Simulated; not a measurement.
# The substitutional impurity Bi_Ca in CaO (Fm-3m) at charge +1

How does the lattice of CaO (Fm-3m) respond to Bi_Ca at charge +1, and which states lie at the filling edge? The model is a cell of 54 host atoms with 1 Ca taken out and 1 Bi put in.

Program: an electronic-structure code. Level of theory: plane-wave PAW DFT, r2SCAN; relaxation and single points of a defect supercell at fixed charge in a uniform background. Results are calculated unless marked as measured.

### 1. Set-up

The cell holds 54 atoms: 26 Ca, 27 O and 1 Bi. Cell: a = 10.173 Å, b = 10.173 Å, c = 10.173 Å, α = 60.0°, β = 60.0°, γ = 60.0°. It derives from CaO (space group Fm-3m). Nearest the centre at fractional (0.667, 0.667, 0.333): Bi51 at 0.00 Å, O28 at 2.40 Å, O44 at 2.40 Å, O32 at 2.40 Å, O34 at 2.40 Å, O46 at 2.40 Å, O50 at 2.40 Å, Ca21 at 3.39 Å. The cell carries charge +1.

Coordinates:

```xyz
54
Lattice="0.0000 7.1931 7.1931 7.1931 0.0000 7.1931 7.1931 7.1931 0.0000" Properties=species:S:1:pos:R:3 pbc="T T T"
Ca    0.0000    0.0000    0.0000
O     2.3977    2.3977    2.3977
Ca    2.3977    2.3977    0.0000
O     4.7954    4.7954    2.3977
Ca    4.7954    4.7954    0.0000
O     7.1931    7.1931    2.3977
Ca    2.3977    0.0000    2.3977
O     4.7954    2.3977    4.7954
Ca    4.7954    2.3977    2.3977
O     7.1931    4.7954    4.7954
Ca    7.1931    4.7954    2.3977
O     9.5908    7.1931    4.7954
Ca    4.7954    0.0000    4.7954
O     7.1931    2.3977    7.1931
Ca    7.1931    2.3977    4.7954
O     9.5908    4.7954    7.1931
Ca    9.5908    4.7954    4.7954
O    11.9885    7.1931    7.1931
Ca    0.0000    2.3977    2.3977
O     2.3977    4.7954    4.7954
Ca    2.3977    4.7954    2.3977
O     4.7954    7.1931    4.7954
Ca    4.7954    7.1931    2.3977
O     7.1931    9.5908    4.7954
Ca    2.3977    2.3977    4.7954
O     4.7954    4.7954    7.1931
Ca    4.7954    4.7954    4.7954
O     7.1931    7.1931    7.1931
Ca    7.1931    7.1931    4.7954
O     9.5908    9.5908    7.1931
Ca    4.7954    2.3977    7.1931
O     7.1931    4.7954    9.5908
Ca    7.1931    4.7954    7.1931
O     9.5908    7.1931    9.5908
Ca    9.5908    7.1931    7.1931
O    11.9885    9.5908    9.5908
Ca    0.0000    4.7954    4.7954
O     2.3977    7.1931    7.1931
Ca    2.3977    7.1931    4.7954
O     4.7954    9.5908    7.1931
Ca    4.7954    9.5908    4.7954
O     7.1931   11.9885    7.1931
Ca    2.3977    4.7954    7.1931
O     4.7954    7.1931    9.5908
Ca    4.7954    7.1931    7.1931
O     7.1931    9.5908    9.5908
Ca    7.1931    9.5908    7.1931
O     9.5908   11.9885    9.5908
Ca    4.7954    4.7954    9.5908
O     7.1931    7.1931   11.9885
Bi    7.1931    7.1931    9.5908
O     9.5908    9.5908   11.9885
Ca    9.5908    9.5908    9.5908
O    11.9885   11.9885   11.9885
```

The host's dielectric constants go in as inputs: 3.85 for the electrons alone, 16.67 with the ions, computed on the host (DFPT, PBEsol, on the r2SCAN cell), and a cell off the functional's own equilibrium shifts the ionic part.

The cell's shortest repeat is 10.2 Å.

### 2. Relaxing the atoms, r2SCAN

Each atom starts 0.05 Å or so off its site in a random direction: a symmetric start keeps its symmetry, and would miss off-centre moves and Jahn–Teller distortions. Forces are taken at one point at (¼, ¼, ¼). The cell holds 1 electron fewer than the neutral one, with a uniform background that keeps it neutral on the whole.

qp1.relax/input.yaml reads:

```yaml
crystal:
  lattice:
    - [0.0, 2.39769239, 2.39769239]
    - [2.39769239, 0.0, 2.39769239]
    - [2.39769239, 2.39769239, 0.0]
  atoms:
    - { symbol: Ca, position: [0.0, 0.0, 0.0] }
    - { symbol: O, position: [0.5, 0.5, 0.5] }
  supercell: [3, 3, 3]
  defects: [{ substitution: { at: 50, symbol: Bi } }]
total_charge: 1
basis:
  ecutwfc: 500
  xc_grid: 2
hamiltonian:
  xc: r2scan
  pseudopotentials: { kind: paw, paw: { folder: soft_1 } }
kpoints:
  mp_grid: { grid: [1, 1, 1], shift: [0.25, 0.25, 0.25] }
scf:
  occupations: { method: fixed }
  max_iter: 100
output:
  forces: true
  charged_corrections: { epsilon: 3.85, static_epsilon: 16.67 }
relax:
  f_tol: 0.02
  max_steps: 80
  random_displacement: { amplitude: 0.05, seed: 9002 }
checkpoint:
  write: "../qp1.relax.run"
  compress: false
  write_wavefunctions: true
  write_every: 100000
```

On the command line:

```console
$ dft run input.yaml --threads 4 --pin off --max-ram 7536MiB --backend cpu --events-out ev --progress --plain --runs-dir out
```

Numbers of over 12 decimals in the logs are rounded to 6 here.

Output:

```text
[... repeated set-up lines and file paths are left out, and long positions are rounded to six places ...]
Engine: dft, aarch64-unknown-linux-gnu
Pseudopotentials: kind: paw
Pseudopotential: Ca, paw, valence charge 10, recommended cutoff 500 eV (meta_gga), soft_1/Ca.paw
Pseudopotential: O, paw, valence charge 6, recommended cutoff 500 eV (meta_gga), soft_1/O.paw
Pseudopotential: Bi, paw, valence charge 15, recommended cutoff 500 eV (meta_gga), soft_1/Bi.paw
Functional definition: r2SCAN
  parameter k0 = 0.174
  parameter k1 = 0.065
  parameter a1 = 4.9479
  exchange = r2scan_x(k0 = k0, k1 = k1, a1 = a1)
  correlation = r2scan_c
Crystal: 54 atoms, lattice volume = 744.345 Å³
Basis set: ecut = 500 eV, 18883 PW (Γ), exchange–correlation on 150×150×150 points (8 copies of the dense FFT grid, shifted against one another)
Bands: 272, of which v1, the nominal top of the filled ones, is band 218 counted from 1 (217 counted from 0)
Symmetry: 1 space group operations
k-points: 1
Non-local potential: Ca, projectors of the file, l = 0: 3, l = 1: 2, l = 2: 2
Non-local potential: O, projectors of the file, l = 0: 2, l = 1: 2, l = 2: 1
Non-local potential: Bi, projectors of the file, l = 0: 2, l = 1: 2, l = 2: 2, l = 3: 1
PAW form: soft (Blöchl's): semilocal exchange-correlation on the pseudo side does not see the compensation charge
PAW frozen core: Ca, regenerated for the run's functional (the file was generated under x = pbe(κ = 0.804, μ = 0.219515), c = pbe(β = 0.066725))
PAW frozen core: O, regenerated for the run's functional (the file was generated under x = pbe(κ = 0.804, μ = 0.219515), c = pbe(β = 0.066725))
PAW frozen core: Bi, regenerated for the run's functional (the file was generated under x = pbe(κ = 0.804, μ = 0.219515), c = pbe(β = 0.066725))
PAW one-centre angular grid: Ca, 302 points (default); XC on 160 Gauss nodes
PAW one-centre angular grid: O, 302 points (default); XC on 160 Gauss nodes
PAW one-centre angular grid: Bi, 590 points (default); XC on 160 Gauss nodes
Initial density: superposition of atomic densities (chi_scale 0.1, normalization cell, long waves kept (reshape's long-wave potential 0.20 eV rms))
Initial wavefunctions: pseudopotential atomic-orbital guess
Functional: x = r2scan, c = r2scan; τ floored in thin density (d = 2e-4 eV/Å³)
SCF iter   1: F=—  HF=-75245.389200 eV  |F-HF|=—  |Δ(HF+E_count)|=         —  Δρ=8.53e-2  dr2=6.35e1  dr2_τ=1.30e0  ethr=3.10e-3  ⟨swp⟩=5.0  Hψ=835  notcnv=0  defer=54
preconditioner: auto → Resta (q_TF=auto, 2.496 Å⁻¹)  ε∞=3.1  [insulator: Δε(μ)=1.093 eV  Ē_g=18.329 eV  n_scr=180 (ndim 8)  ℏωp=26.7 eV  f_vac=0.000  ε∞_Penn≈3.1]
SCF iter   2: F=—  HF=-75236.517380 eV  |F-HF|=—  |Δ(HF+E_count)|=    8.87e0  Δρ=3.73e-2  dr2=1.32e1  dr2_τ=1.51e0  ethr=3.10e-3  ⟨swp⟩=9.0  Hψ=828  notcnv=0  defer=52
SCF iter   3: F=—  HF=-75235.595712 eV  |F-HF|=—  |Δ(HF+E_count)|=   9.22e-1  Δρ=1.82e-2  dr2=2.61e0  dr2_τ=2.56e-1  ethr=3.03e-3  ⟨swp⟩=2.0  Hψ=403  notcnv=0  defer=51
SCF iter   4: F=—  HF=-75236.184150 eV  |F-HF|=—  |Δ(HF+E_count)|=   5.88e-1  Δρ=5.50e-3  dr2=1.69e-1  dr2_τ=1.45e-2  ethr=5.99e-4  ⟨swp⟩=10.0  Hψ=1054  notcnv=0  defer=51
SCF iter   5: F=—  HF=-75236.251039 eV  |F-HF|=—  |Δ(HF+E_count)|=   6.69e-2  Δρ=1.60e-3  dr2=1.82e-2  dr2_τ=2.06e-3  ethr=3.87e-5  ⟨swp⟩=7.0  Hψ=410  notcnv=0  defer=52
SCF iter   6: F=—  HF=-75236.250060 eV  |F-HF|=—  |Δ(HF+E_count)|=   9.80e-4  Δρ=7.81e-4  dr2=4.18e-3  dr2_τ=4.40e-4  ethr=4.18e-6  ⟨swp⟩=5.0  Hψ=339  notcnv=0  defer=52
SCF iter   7: F=—  HF=-75236.251287 eV  |F-HF|=—  |Δ(HF+E_count)|=   1.23e-3  Δρ=1.71e-4  dr2=1.63e-4  dr2_τ=1.98e-5  ethr=9.60e-7  ⟨swp⟩=4.0  Hψ=387  notcnv=0  defer=52
SCF iter   8: F=—  HF=-75236.251373 eV  |F-HF|=—  |Δ(HF+E_count)|=   8.54e-5  Δρ=1.00e-4  dr2=5.55e-5  dr2_τ=7.00e-6  ethr=3.74e-8  ⟨swp⟩=3.0  Hψ=415  notcnv=0  defer=52
SCF iter   9: F=-75236.251363 eV  HF=-75236.251364 eV  |F-HF|=5.69e-7  |Δ(HF+E_count)|=   8.72e-6  Δρ=2.31e-5  dr2=2.65e-6  dr2_τ=4.29e-7  ethr=2.29e-9  ⟨swp⟩=3.0  Hψ=904  notcnv=0
SCF 1 converged in 9 iterations: F = -75236.251363 eV  dr2 = 2.65e-6
  greatest PAW one-centre occupation: 0.995 electrons in one spin orbital (limit 2), on the Ca atom at site 36 (counted from 0), in its partial waves of l = 0
relax step   1: F+E_penalty+E_count = -75236.25136331 eV  Δ(F+E_penalty+E_count) = +0.000e0 eV  max|allowed force component| = 1.190e0 eV/Å  Δτ_max = 0.0000 Å  (9 SCF iters, dr2 threshold 1.00e-5 eV, accepted)
[... the SCF cycles and remarks between the steps are left out from here to the last step ...]
relax step   2: F+E_penalty+E_count = -75235.83015558 eV  Δ(F+E_penalty+E_count) = +4.212e-1 eV  max|allowed force component| = 1.583e0 eV/Å  Δτ_max = 0.1684 Å  (7 SCF iters, dr2 threshold 8.84e-5 eV, rejected (line search))
relax step   3: F+E_penalty+E_count = -75237.02079736 eV  Δ(F+E_penalty+E_count) = -7.694e-1 eV  max|allowed force component| = 2.260e-2 eV/Å  Δτ_max = 0.0768 Å  (10 SCF iters, accepted)
relax step   4: F+E_penalty+E_count = -75236.88301686 eV  Δ(F+E_penalty+E_count) = +1.378e-1 eV  max|allowed force component| = 4.211e-1 eV/Å  Δτ_max = 0.0941 Å  (8 SCF iters, rejected (line search))
SCF iter   1: F=—  HF=-75236.878180 eV  |F-HF|=—  |Δ(HF+E_count)|=         —  Δρ=4.38e-3  dr2=9.72e-2  dr2_τ=1.66e0  ethr=2.23e-4  ⟨swp⟩=6.0  Hψ=580  notcnv=0  defer=51
SCF iter   2: F=—  HF=-75237.021178 eV  |F-HF|=—  |Δ(HF+E_count)|=   1.43e-1  Δρ=1.97e-3  dr2=1.96e-2  dr2_τ=2.64e-3  ethr=2.23e-5  ⟨swp⟩=2.0  Hψ=512  notcnv=0  defer=51
SCF iter   3: F=—  HF=-75237.020149 eV  |F-HF|=—  |Δ(HF+E_count)|=   1.03e-3  Δρ=9.78e-4  dr2=5.82e-3  dr2_τ=8.26e-4  ethr=4.50e-6  ⟨swp⟩=2.0  Hψ=417  notcnv=0  defer=51
SCF iter   4: F=—  HF=-75237.019738 eV  |F-HF|=—  |Δ(HF+E_count)|=   4.11e-4  Δρ=2.74e-4  dr2=3.96e-4  dr2_τ=5.39e-5  ethr=1.33e-6  ⟨swp⟩=2.0  Hψ=337  notcnv=0  defer=51
SCF iter   5: F=—  HF=-75237.020029 eV  |F-HF|=—  |Δ(HF+E_count)|=   2.91e-4  Δρ=9.46e-5  dr2=5.46e-5  dr2_τ=8.48e-6  ethr=9.09e-8  ⟨swp⟩=2.0  Hψ=417  notcnv=0  defer=45
SCF iter   6: F=—  HF=-75237.021471 eV  |F-HF|=—  |Δ(HF+E_count)|=   1.44e-3  Δρ=5.12e-5  dr2=1.52e-5  dr2_τ=2.17e-6  ethr=1.25e-8  ⟨swp⟩=2.0  Hψ=336  notcnv=0  defer=45
SCF iter   7: F=—  HF=-75237.021470 eV  |F-HF|=—  |Δ(HF+E_count)|=   6.95e-7  Δρ=1.37e-5  dr2=9.03e-7  dr2_τ=1.10e-7  ethr=3.49e-9  ⟨swp⟩=2.0  Hψ=336  notcnv=0  defer=45
SCF iter   8: F=-75237.021471 eV  HF=-75237.021471 eV  |F-HF|=1.57e-8  |Δ(HF+E_count)|=   5.87e-7  Δρ=3.69e-6  dr2=7.34e-8  dr2_τ=8.11e-9  ethr=2.29e-11  ⟨swp⟩=2.0  Hψ=830  notcnv=0
SCF 5 converged in 8 iterations: F = -75237.021471 eV  dr2 = 7.34e-8
relax step   5: F+E_penalty+E_count = -75237.02147096 eV  Δ(F+E_penalty+E_count) = -6.736e-4 eV  max|allowed force component| = 8.555e-3 eV/Å  Δτ_max = 0.0050 Å  (8 SCF iters, accepted)
NSCF: frozen V_eff on 1 k-points
the band table was solved once a step of the walk had ended and its energy, with any forces and stress, was formed, with the checks that follow a solve (1221 applications of the Hamiltonian). They found nothing against the state; [...]
iter 1 solved again at ethr=1.70e-11 eV; its pass at ethr=3.10e-3 eV (dr2=7.40e-8 eV) is discarded
SCF iter   1: F=—  HF=-75237.021471 eV  |F-HF|=—  |Δ(HF+E_count)|=         —  Δρ=3.69e-6  dr2=7.34e-8  dr2_τ=8.12e-9  ethr=1.70e-11  ⟨swp⟩=1.0  Hψ=755  notcnv=0
SCF iter   2: F=-75237.021471 eV  HF=-75237.021471 eV  |F-HF|=1.30e-8  |Δ(HF+E_count)|=   2.10e-8  Δρ=1.98e-6  dr2=2.17e-8  dr2_τ=2.69e-9  ethr=1.68e-11  ⟨swp⟩=4.0  Hψ=687  notcnv=0
SCF 6 converged in 2 iterations: F = -75237.021471 eV  dr2 = 2.17e-8
NSCF: frozen V_eff on 1 k-points
the band table was solved once a step of the walk had ended and its energy, with any forces and stress, was formed, with the checks that follow a solve (889 applications of the Hamiltonian). They found nothing against the state; [...]
SCF converged after 2 iterations
Free energy (F): -75237.021471 eV
Harris-Foulkes:  -75237.021471 eV  (|F-HF|=1.30e-8)
Internal energy: -75237.021471 eV  (E = F + TS)
E sigma→0 (E₀):  -75237.021471 eV
Fermi energy:    8.217210 eV
--- Per-component energies (eV) ---
  E_band       = -2956.221697
  E_kinetic    = 11506.507948
  E_local      = -24384.175618  (includes V_loc(G=0)·N_el)
  E_nonlocal   = 4133.641525
  E_hartree    = 8141.680979
  E_xc         = -5412.531357
  E_vxc        = -7648.597426  (∫ρ·V_xc dr)
  E_paw        = -37777.971372  (= ΣΔE_a)
  E_vpaw       = -3317.300630  (= ΣTr[D̂ρ^β])
  E_aug_tail   = 0.007350  (compensation charges beyond the density's cutoff)
  E_vtau       = 470.334651  (kinetic-family band-sum trace: ∫τ·v_τ [+ j·A + Jᵃ·Aᵃ] dr)
  E_ewald      = -31438.456574
  E_core_change = -5.724353  (= ΣΔE_core)
  E_smearing   = -0.000000  (= −TS)
  E_closure    = -0.000000  (closes the sum)
  E_deformation_potential = 19.427584  (in the stress; not in F)
  Σ components = -75237.021471   (vs F -75237.021471, Δ=0.00e0)
--- Forces (eV/Å), atoms counted from 1 ---
  atom   1  Ca    -0.00444118     0.00119161    -0.00109633
  atom   2  O     -0.00028341    -0.00068764     0.00037529
  [... 25 atoms left out ...]
  atom  28  O     -0.00309178    -0.00161551    -0.00090208
  [... 3 atoms left out ...]
  atom  32  O     -0.00369189     0.00741917    -0.00324890
  atom  33  Ca    -0.00211951     0.00141172     0.00148098
  atom  34  O      0.00306581     0.00416902     0.00374056
  atom  35  Ca    -0.00597960    -0.00090489    -0.00013101
  [... 8 atoms left out ...]
  atom  44  O      0.00405612    -0.00227772    -0.00074983
  atom  45  Ca    -0.00212193     0.00110757     0.00282044
  atom  46  O      0.00188482     0.00679924     0.00254940
  [... 3 atoms left out ...]
  atom  50  O      0.00452951     0.00342283    -0.00126346
  atom  51  Bi    -0.00588084    -0.00796845     0.00050517
  [... 3 atoms left out ...]
  max |Σ_I F_I| component: 4.79e-2 eV/Å
--- Charged-cell corrections in eV (Makov–Payne, q = +1.000 e, ε = 16.670) ---
  F (periodic)     = -75237.021471  (uncorrected; the corrections below are reported, never added to it)
  E_corr1          = +0.137647  (monopole, q²α_M/2εL)
  F Makov-Payne    = -75236.883824  (F + E_corr1; no measured alignment; for a localised charge, not one spread in a band: unchecked)
  no potential alignment in this run, which stands beside a crystal: run the host's input off dft write-host-input, and read the two finished runs by dft place-levels (neither reads a slab, a wire or a sheet, whose cell leaves a vacuum)
--- Band table (eV) ---
  k-point 0: bands = ["-31.3094", "-31.2725", "-31.2608", "-31.2606", [... 264 left out ...] "16.1593", "16.1596", "16.1611", "16.1738"]
--- Relaxed structure (5 steps of the walk, 3 accepted, 0 SCFs on fresh bases) ---
  F+E_penalty+E_count = -75237.02147096 eV   max|allowed force component| = 8.555e-3 eV/Å
  atoms:
    - { symbol: Ca, position: [0.001585, 0.000540, -0.001205] }
    - { symbol: O, position: [0.167204, 0.166076, 0.166467] }
    [... 25 atoms left out ...]
    - { symbol: O, position: [0.500261, 0.499125, 0.500569] }
    [... 3 atoms left out ...]
    - { symbol: O, position: [0.500070, 0.833670, 0.166039] }
    - { symbol: Ca, position: [0.330628, 0.666223, 0.333227] }
    - { symbol: O, position: [0.499890, 0.833010, 0.500159] }
    - { symbol: Ca, position: [0.330518, 0.666121, 0.669955] }
    [... 8 atoms left out ...]
    - { symbol: O, position: [0.834662, 0.498987, 0.166168] }
    - { symbol: Ca, position: [0.667297, 0.329477, 0.333290] }
    - { symbol: O, position: [0.834061, 0.498872, 0.500040] }
    [... 3 atoms left out ...]
    - { symbol: O, position: [0.834281, 0.833089, 0.165757] }
    - { symbol: Bi, position: [0.667256, 0.666044, 0.333348] }
    [... 3 atoms left out ...]
```

Run time: 1.9 min. Hardware: 4 threads of Arm Neoverse V1, shared host; peak memory 1.9 GiB.

Relaxation path:

```csv
step,energy less that of the first step (eV),largest force component (eV/Å)
1,0.0000,1.1896
2,0.4212,1.5829
3,-0.7694,0.0226
4,-0.6317,0.4211
5,-0.7701,0.0086
```

Relaxation steps 2, 4 were tried and not accepted.

The atoms that moved most (Å, from the sites as typed, ahead of the random displacement, the mean shift of all atoms taken out):

```csv
atom,dx,dy,dz,length
Ca47,0.000,0.025,-0.025,0.035
Ca35,0.025,0.000,-0.024,0.035
Ca9,-0.025,0.024,0.000,0.035
Ca21,0.024,-0.024,0.000,0.034
Ca13,-0.024,0.000,0.024,0.034
Ca53,0.024,0.024,-0.001,0.034
Ca37,0.000,-0.024,0.024,0.034
Ca15,-0.001,0.023,0.024,0.033
```

The largest force component ends at 0.0086 eV/Å, within the tolerance of 0.02 eV/Å. The energy fell by 0.77 eV, counted from the randomly displaced start.

Neighbours of Bi51 at the end:

```csv
atom,distance (Å)
O46,2.399
O34,2.401
O28,2.402
O50,2.403
O44,2.404
O32,2.406
Ca53,3.423
Ca15,3.423
Ca39,3.423
Ca45,3.424
Ca33,3.424
Ca35,3.425
Ca47,3.425
Ca49,3.425
Ca9,3.425
Ca13,3.426
```

(Part 1 of 2 ends here.)

[Logs are printed without paths, hosts, clocks, repeated set-up lines and the standing remarks that a program may print on its own settings, such as how far it seeks lower states.]

[Hosts, paths, dates, database ids (printed as entryN), source tags and the programs' standing remarks are cut or masked in the printed files.]

[A defect's name tells the site on which it was built; relaxed atoms can leave that site.]

[For some hosts the program warned that the k-mesh of the response run may be too coarse for force constants and the static dielectric constant; such warnings are not shown here.]
